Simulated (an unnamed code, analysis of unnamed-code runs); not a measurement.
# SiO2 (P3_121): the host for defect calculations, part 2 of 3

Before any defect goes in: SiO2 (P3_121) at rest, and how it screens a charge.

unnamed code; plane-wave PAW DFT, PBEsol; relaxation of the host's cell and atoms (the session's first sound run).

So far. Step 3 (Dielectric tensors of the host): The principal values of the electronic dielectric tensor are 2.48, 2.48 and 2.52. The principal values of the static dielectric tensor are 4.62, 4.62 and 4.84.

## Step 4: Defect free supercell relaxed from its symmetric sites

This cell, the one that will hold the defects, is built from the relaxed host. Its coarser k-points can move the atoms a little, so it is relaxed from the symmetric sites, as the reference for the test of stability.

This step: plane-wave PAW DFT, PBEsol; relaxation of the defect-free supercell from its symmetric sites (unnamed code).

System of this step: SiO2 (P3_121). The cell holds 72 atoms: 24 Si and 48 O. Its edges and angles: a = 9.902 Å, b = 9.902 Å, c = 10.886 Å, α = 90.0°, β = 90.0°, γ = 120.0°.

Contents of pristine.symmetric/input.yaml:

```yaml
crystal:
  lattice:
    - [9.9016388347, 0.0, 0.0]
    - [-4.9508194174, 8.5750707699, 0.0]
    - [0.0, 0.0, 10.8858796]
  atoms:
    - { symbol: Si, position: [0.23535675, 0.0, 0.1666666666] }
    - { symbol: Si, position: [0.0, 0.23535675, 0.3333333334] }
    - { symbol: Si, position: [0.26464325, 0.26464325, 0.0] }
    - { symbol: O, position: [0.20633475, 0.1332126, 0.1070603] }
    - { symbol: O, position: [0.3667874, 0.07312215, 0.2737269666] }
    - { symbol: O, position: [0.42687785, 0.29366525, 0.4403936334] }
    - { symbol: O, position: [0.1332126, 0.20633475, 0.3929397] }
    - { symbol: O, position: [0.07312215, 0.3667874, 0.2262730334] }
    - { symbol: O, position: [0.29366525, 0.42687785, 0.0596063666] }
    - { symbol: Si, position: [0.23535675, 0.0, 0.6666666666] }
    - { symbol: Si, position: [0.0, 0.23535675, 0.8333333333] }
    - { symbol: Si, position: [0.26464325, 0.26464325, 0.5] }
    - { symbol: O, position: [0.20633475, 0.1332126, 0.6070603] }
    - { symbol: O, position: [0.3667874, 0.07312215, 0.7737269666] }
    - { symbol: O, position: [0.42687785, 0.29366525, 0.9403936334] }
    - { symbol: O, position: [0.1332126, 0.20633475, 0.8929397] }
    - { symbol: O, position: [0.07312215, 0.3667874, 0.7262730334] }
    - { symbol: O, position: [0.29366525, 0.42687785, 0.5596063666] }
    - { symbol: Si, position: [0.23535675, 0.5, 0.1666666666] }
    - { symbol: Si, position: [0.0, 0.73535675, 0.3333333334] }
    - { symbol: Si, position: [0.26464325, 0.76464325, 0.0] }
    - { symbol: O, position: [0.20633475, 0.6332126, 0.1070603] }
    - { symbol: O, position: [0.3667874, 0.57312215, 0.2737269666] }
    - { symbol: O, position: [0.42687785, 0.79366525, 0.4403936334] }
    - { symbol: O, position: [0.1332126, 0.70633475, 0.3929397] }
    - { symbol: O, position: [0.07312215, 0.8667874, 0.2262730334] }
    - { symbol: O, position: [0.29366525, 0.92687785, 0.0596063666] }
    - { symbol: Si, position: [0.23535675, 0.5, 0.6666666666] }
    - { symbol: Si, position: [0.0, 0.73535675, 0.8333333333] }
    - { symbol: Si, position: [0.26464325, 0.76464325, 0.5] }
    - { symbol: O, position: [0.20633475, 0.6332126, 0.6070603] }
    - { symbol: O, position: [0.3667874, 0.57312215, 0.7737269666] }
    - { symbol: O, position: [0.42687785, 0.79366525, 0.9403936334] }
    - { symbol: O, position: [0.1332126, 0.70633475, 0.8929397] }
    - { symbol: O, position: [0.07312215, 0.8667874, 0.7262730334] }
    - { symbol: O, position: [0.29366525, 0.92687785, 0.5596063666] }
    - { symbol: Si, position: [0.73535675, 0.0, 0.1666666666] }
    - { symbol: Si, position: [0.5, 0.23535675, 0.3333333334] }
    - { symbol: Si, position: [0.76464325, 0.26464325, 0.0] }
    - { symbol: O, position: [0.70633475, 0.1332126, 0.1070603] }
    - { symbol: O, position: [0.8667874, 0.07312215, 0.2737269666] }
    - { symbol: O, position: [0.92687785, 0.29366525, 0.4403936334] }
    - { symbol: O, position: [0.6332126, 0.20633475, 0.3929397] }
    - { symbol: O, position: [0.57312215, 0.3667874, 0.2262730334] }
    - { symbol: O, position: [0.79366525, 0.42687785, 0.0596063666] }
    - { symbol: Si, position: [0.73535675, 0.0, 0.6666666666] }
    - { symbol: Si, position: [0.5, 0.23535675, 0.8333333333] }
    - { symbol: Si, position: [0.76464325, 0.26464325, 0.5] }
    - { symbol: O, position: [0.70633475, 0.1332126, 0.6070603] }
    - { symbol: O, position: [0.8667874, 0.07312215, 0.7737269666] }
    - { symbol: O, position: [0.92687785, 0.29366525, 0.9403936334] }
    - { symbol: O, position: [0.6332126, 0.20633475, 0.8929397] }
    - { symbol: O, position: [0.57312215, 0.3667874, 0.7262730334] }
    - { symbol: O, position: [0.79366525, 0.42687785, 0.5596063666] }
    - { symbol: Si, position: [0.73535675, 0.5, 0.1666666666] }
    - { symbol: Si, position: [0.5, 0.73535675, 0.3333333334] }
    - { symbol: Si, position: [0.76464325, 0.76464325, 0.0] }
    - { symbol: O, position: [0.70633475, 0.6332126, 0.1070603] }
    - { symbol: O, position: [0.8667874, 0.57312215, 0.2737269666] }
    - { symbol: O, position: [0.92687785, 0.79366525, 0.4403936334] }
    - { symbol: O, position: [0.6332126, 0.70633475, 0.3929397] }
    - { symbol: O, position: [0.57312215, 0.8667874, 0.2262730334] }
    - { symbol: O, position: [0.79366525, 0.92687785, 0.0596063666] }
    - { symbol: Si, position: [0.73535675, 0.5, 0.6666666666] }
    - { symbol: Si, position: [0.5, 0.73535675, 0.8333333333] }
    - { symbol: Si, position: [0.76464325, 0.76464325, 0.5] }
    - { symbol: O, position: [0.70633475, 0.6332126, 0.6070603] }
    - { symbol: O, position: [0.8667874, 0.57312215, 0.7737269666] }
    - { symbol: O, position: [0.92687785, 0.79366525, 0.9403936334] }
    - { symbol: O, position: [0.6332126, 0.70633475, 0.8929397] }
    - { symbol: O, position: [0.57312215, 0.8667874, 0.7262730334] }
    - { symbol: O, position: [0.79366525, 0.92687785, 0.5596063666] }
basis:
  ecutwfc: 420
  xc_grid: 2
hamiltonian:
  xc: pbesol
kpoints:
  mp_grid: { grid: [1, 1, 1] }
scf:
  occupations: { method: fermi_dirac, width: 0.01 }
  max_iter: 80
output:
  forces: true
relax:
  f_tol: 0.01
  max_steps: 60
  escape_saddle: false
checkpoint:
  write: "../pristine.symmetric.run"
  compress: false
  write_wavefunctions: false
  write_every: 100000
```

Run with:

```console
$ dft run input.yaml --threads 4 --pin off --max-ram 7536MiB --backend cpu --events-out ev --progress --plain --runs-dir out
```

Numbers of over 12 decimals in the logs are rounded to 6 here.

The log of the run:

```text
[...]
Crystal: 72 atoms, lattice volume = 924.290 Å³
Basis set: ecut = 420 eV, 18049 PW (Γ), exchange–correlation on 144×144×150 points (8 copies of the dense FFT grid, shifted against one another)
Bands: 264, of which v1, the nominal top of the filled ones, is band 192 counted from 1 (191 counted from 0)
Symmetry: 48 space group operations
[...]
k-points: 1
[...]
SCF iter   1: F=—  HF=-41918.963306 eV  |F-HF|=—  |Δ(HF+E_count)|=         —  Δρ=1.18e-2  dr2=9.86e-1  ethr=1.77e-3  ⟨swp⟩=6.0  Hψ=1183  notcnv=0  defer=24
[...]
SCF iter   6: F=-41918.683420 eV  HF=-41918.683419 eV  |F-HF|=1.16e-6  |Δ(HF+E_count)|=   3.86e-5  Δρ=8.47e-6  dr2=6.48e-7  ethr=6.51e-10  ⟨swp⟩=3.0  Hψ=991  notcnv=0
SCF 1 converged in 6 iterations: F = -41918.683420 eV  dr2 = 6.48e-7
[...]
relax step   1: F+E_penalty+E_count = -41918.68341982 eV  Δ(F+E_penalty+E_count) = +0.000e0 eV  max|allowed force component| = 8.767e-3 eV/Å  Δτ_max = 0.0000 Å  (6 SCF iters, dr2 threshold 2.50e-6 eV, accepted)
[...]
SCF iter   3: F=-41918.683420 eV  HF=-41918.683420 eV  |F-HF|=1.42e-8  |Δ(HF+E_count)|=   6.67e-7  Δρ=8.20e-7  dr2=5.93e-9  ethr=2.60e-11  ⟨swp⟩=2.0  Hψ=802  notcnv=0
SCF 2 converged in 3 iterations: F = -41918.683420 eV  dr2 = 5.93e-9
relax step   2: F+E_penalty+E_count = -41918.68342001 eV  Δ(F+E_penalty+E_count) = -1.842e-7 eV  max|allowed force component| = 8.770e-3 eV/Å  Δτ_max = 0.0000 Å  (3 SCF iters, accepted)
SCF converged after 3 iterations
Free energy (F): -41918.683420 eV
[...]
Internal energy: -41918.683420 eV  (E = F + TS)
E sigma→0 (E₀):  -41918.683420 eV
Fermi energy:    5.110693 eV
[...]
--- Forces (eV/Å), atoms counted from 1 ---
  atom   1  Si    -0.00083682    -0.00000000    -0.00000000
  atom   2  Si     0.00041841    -0.00072471     0.00000000
  atom   3  Si     0.00041841     0.00072471     0.00000000
  atom   4  O     -0.00762224    -0.00240829    -0.00877040
  atom   5  O      0.00589676    -0.00539690    -0.00877040
  atom   6  O      0.00172547     0.00780520    -0.00877040
  atom   7  O      0.00172547    -0.00780520     0.00877040
  atom   8  O     -0.00762224     0.00240829     0.00877040
  atom   9  O      0.00589676     0.00539690     0.00877040
  atom  10  Si    -0.00083682    -0.00000000    -0.00000000
  atom  11  Si     0.00041841    -0.00072471     0.00000000
  atom  12  Si     0.00041841     0.00072471     0.00000000
  atom  13  O     -0.00762224    -0.00240829    -0.00877040
  atom  14  O      0.00589676    -0.00539690    -0.00877040
  atom  15  O      0.00172547     0.00780520    -0.00877040
  atom  16  O      0.00172547    -0.00780520     0.00877040
  atom  17  O     -0.00762224     0.00240829     0.00877040
  atom  18  O      0.00589676     0.00539690     0.00877040
  atom  19  Si    -0.00083682    -0.00000000    -0.00000000
  atom  20  Si     0.00041841    -0.00072471     0.00000000
  atom  21  Si     0.00041841     0.00072471     0.00000000
  atom  22  O     -0.00762224    -0.00240829    -0.00877040
  atom  23  O      0.00589676    -0.00539690    -0.00877040
  atom  24  O      0.00172547     0.00780520    -0.00877040
  atom  25  O      0.00172547    -0.00780520     0.00877040
  atom  26  O     -0.00762224     0.00240829     0.00877040
  atom  27  O      0.00589676     0.00539690     0.00877040
  atom  28  Si    -0.00083682    -0.00000000    -0.00000000
  atom  29  Si     0.00041841    -0.00072471     0.00000000
  atom  30  Si     0.00041841     0.00072471     0.00000000
  atom  31  O     -0.00762224    -0.00240829    -0.00877040
  atom  32  O      0.00589676    -0.00539690    -0.00877040
  atom  33  O      0.00172547     0.00780520    -0.00877040
  atom  34  O      0.00172547    -0.00780520     0.00877040
  atom  35  O     -0.00762224     0.00240829     0.00877040
  atom  36  O      0.00589676     0.00539690     0.00877040
  atom  37  Si    -0.00083682    -0.00000000    -0.00000000
  atom  38  Si     0.00041841    -0.00072471     0.00000000
  atom  39  Si     0.00041841     0.00072471     0.00000000
  atom  40  O     -0.00762224    -0.00240829    -0.00877040
[...]
atom  61  O      0.00172547    -0.00780520     0.00877040
  atom  62  O     -0.00762224     0.00240829     0.00877040
  atom  63  O      0.00589676     0.00539690     0.00877040
  atom  64  Si    -0.00083682    -0.00000000    -0.00000000
  atom  65  Si     0.00041841    -0.00072471     0.00000000
  atom  66  Si     0.00041841     0.00072471     0.00000000
  atom  67  O     -0.00762224    -0.00240829    -0.00877040
  atom  68  O      0.00589676    -0.00539690    -0.00877040
  atom  69  O      0.00172547     0.00780520    -0.00877040
  atom  70  O      0.00172547    -0.00780520     0.00877040
  atom  71  O     -0.00762224     0.00240829     0.00877040
  atom  72  O      0.00589676     0.00539690     0.00877040
  max |Σ_I F_I| component: 8.67e-18 eV/Å
--- Relaxed structure (2 steps of the walk, 2 accepted, 0 SCFs on fresh bases) ---
  F+E_penalty+E_count = -41918.68342001 eV   max|allowed force component| = 8.770e-3 eV/Å
  atoms:
    - { symbol: Si, position: [0.23535675, 0, 0.166667] }
    - { symbol: Si, position: [1.3877787807814457e-17, 0.235357, 0.333333] }
    - { symbol: Si, position: [0.26464325, 0.26464325, 6.206455102975145e-17] }
    - { symbol: O, position: [0.20633475, 0.1332126, 0.107060] }
    - { symbol: O, position: [0.3667874, 0.073122, 0.273727] }
    - { symbol: O, position: [0.426878, 0.293665, 0.440394] }
    - { symbol: O, position: [0.133213, 0.206335, 0.3929397] }
    - { symbol: O, position: [0.073122, 0.3667874, 0.226273] }
    - { symbol: O, position: [0.29366525, 0.426878, 0.059606] }
    - { symbol: Si, position: [0.23535675, 0, 0.666667] }
    - { symbol: Si, position: [1.3877787807814457e-17, 0.235357, 0.833333] }
    - { symbol: Si, position: [0.26464325, 0.26464325, 0.500000] }
    - { symbol: O, position: [0.20633475, 0.1332126, 0.607060] }
    - { symbol: O, position: [0.3667874, 0.073122, 0.773727] }
    - { symbol: O, position: [0.426878, 0.293665, 0.940394] }
    - { symbol: O, position: [0.133213, 0.206335, 0.892940] }
    - { symbol: O, position: [0.073122, 0.3667874, 0.726273] }
    - { symbol: O, position: [0.29366525, 0.426878, 0.559606] }
    - { symbol: Si, position: [0.235357, 0.500000, 0.166667] }
    - { symbol: Si, position: [-5.551115123125783e-17, 0.73535675, 0.333333] }
    - { symbol: Si, position: [0.26464325, 0.76464325, 6.206455102975145e-17] }
    - { symbol: O, position: [0.206335, 0.633213, 0.107060] }
    - { symbol: O, position: [0.3667874, 0.57312215, 0.273727] }
    - { symbol: O, position: [0.426878, 0.793665, 0.440394] }
    - { symbol: O, position: [0.133213, 0.706335, 0.3929397] }
    - { symbol: O, position: [0.07312215, 0.8667874, 0.226273] }
    - { symbol: O, position: [0.29366525, 0.926878, 0.059606] }
    - { symbol: Si, position: [0.235357, 0.500000, 0.666667] }
    - { symbol: Si, position: [-5.551115123125783e-17, 0.73535675, 0.833333] }
    - { symbol: Si, position: [0.26464325, 0.76464325, 0.500000] }
    - { symbol: O, position: [0.206335, 0.633213, 0.607060] }
    - { symbol: O, position: [0.3667874, 0.57312215, 0.773727] }
    - { symbol: O, position: [0.426878, 0.793665, 0.940394] }
    - { symbol: O, position: [0.133213, 0.706335, 0.892940] }
    - { symbol: O, position: [0.07312215, 0.8667874, 0.726273] }
    - { symbol: O, position: [0.29366525, 0.926878, 0.559606] }
    - { symbol: Si, position: [0.73535675, 0, 0.166667] }
    - { symbol: Si, position: [0.5, 0.235357, 0.333333] }
    - { symbol: Si, position: [0.76464325, 0.26464325, 6.206455102975145e-17] }
    - { symbol: O, position: [0.706335, 0.133213, 0.107060] }
    - { symbol: O, position: [0.866787, 0.07312215, 0.273727] }
    - { symbol: O, position: [0.926878, 0.29366525, 0.440394] }
    - { symbol: O, position: [0.6332126, 0.206335, 0.3929397] }
    - { symbol: O, position: [0.57312215, 0.3667874, 0.226273] }
    - { symbol: O, position: [0.793665, 0.426878, 0.059606] }
    - { symbol: Si, position: [0.73535675, 0, 0.666667] }
    - { symbol: Si, position: [0.5, 0.235357, 0.833333] }
    - { symbol: Si, position: [0.76464325, 0.26464325, 0.500000] }
    - { symbol: O, position: [0.706335, 0.133213, 0.607060] }
    - { symbol: O, position: [0.866787, 0.07312215, 0.773727] }
    - { symbol: O, position: [0.926878, 0.29366525, 0.940394] }
    - { symbol: O, position: [0.6332126, 0.206335, 0.892940] }
    - { symbol: O, position: [0.57312215, 0.3667874, 0.726273] }
    - { symbol: O, position: [0.793665, 0.426878, 0.559606] }
    - { symbol: Si, position: [0.735357, 0.500000, 0.166667] }
    - { symbol: Si, position: [0.5, 0.73535675, 0.333333] }
    - { symbol: Si, position: [0.764643, 0.764643, 6.206455102975145e-17] }
    - { symbol: O, position: [0.706335, 0.6332126, 0.107060] }
    - { symbol: O, position: [0.8667874, 0.57312215, 0.273727] }
    - { symbol: O, position: [0.926878, 0.793665, 0.440394] }
    - { symbol: O, position: [0.6332126, 0.70633475, 0.3929397] }
    - { symbol: O, position: [0.57312215, 0.866787, 0.226273] }
    - { symbol: O, position: [0.79366525, 0.926878, 0.059606] }
    - { symbol: Si, position: [0.735357, 0.500000, 0.666667] }
    - { symbol: Si, position: [0.5, 0.73535675, 0.833333] }
    - { symbol: Si, position: [0.764643, 0.764643, 0.500000] }
    - { symbol: O, position: [0.706335, 0.6332126, 0.607060] }
    - { symbol: O, position: [0.8667874, 0.57312215, 0.773727] }
    - { symbol: O, position: [0.926878, 0.793665, 0.940394] }
    - { symbol: O, position: [0.6332126, 0.70633475, 0.892940] }
    - { symbol: O, position: [0.57312215, 0.866787, 0.726273] }
    - { symbol: O, position: [0.79366525, 0.926878, 0.559606] }
```

Run time: 4.2 s. Hardware: 4 threads of Intel Xeon Platinum 8488C (Sapphire Rapids), shared host; peak memory 1.1 GiB.

Hardly anything moved in the relaxation; the energy changed by under 0.2 meV an atom.

(Continued in part 3 of 3.)

[Logs are printed without paths, hosts, clocks, repeated set-up lines and the standing remarks that a program may print on its own settings, such as how far it seeks lower states.]

[Hosts, paths, dates, database ids (printed as entryN), source tags and the programs' standing remarks are cut or masked in the printed files.]

[Runs of the host that timed out are not shown.]

[For some hosts the program warned that the k-mesh of the response run may be too coarse for force constants and the static dielectric constant; such warnings are not always shown.]
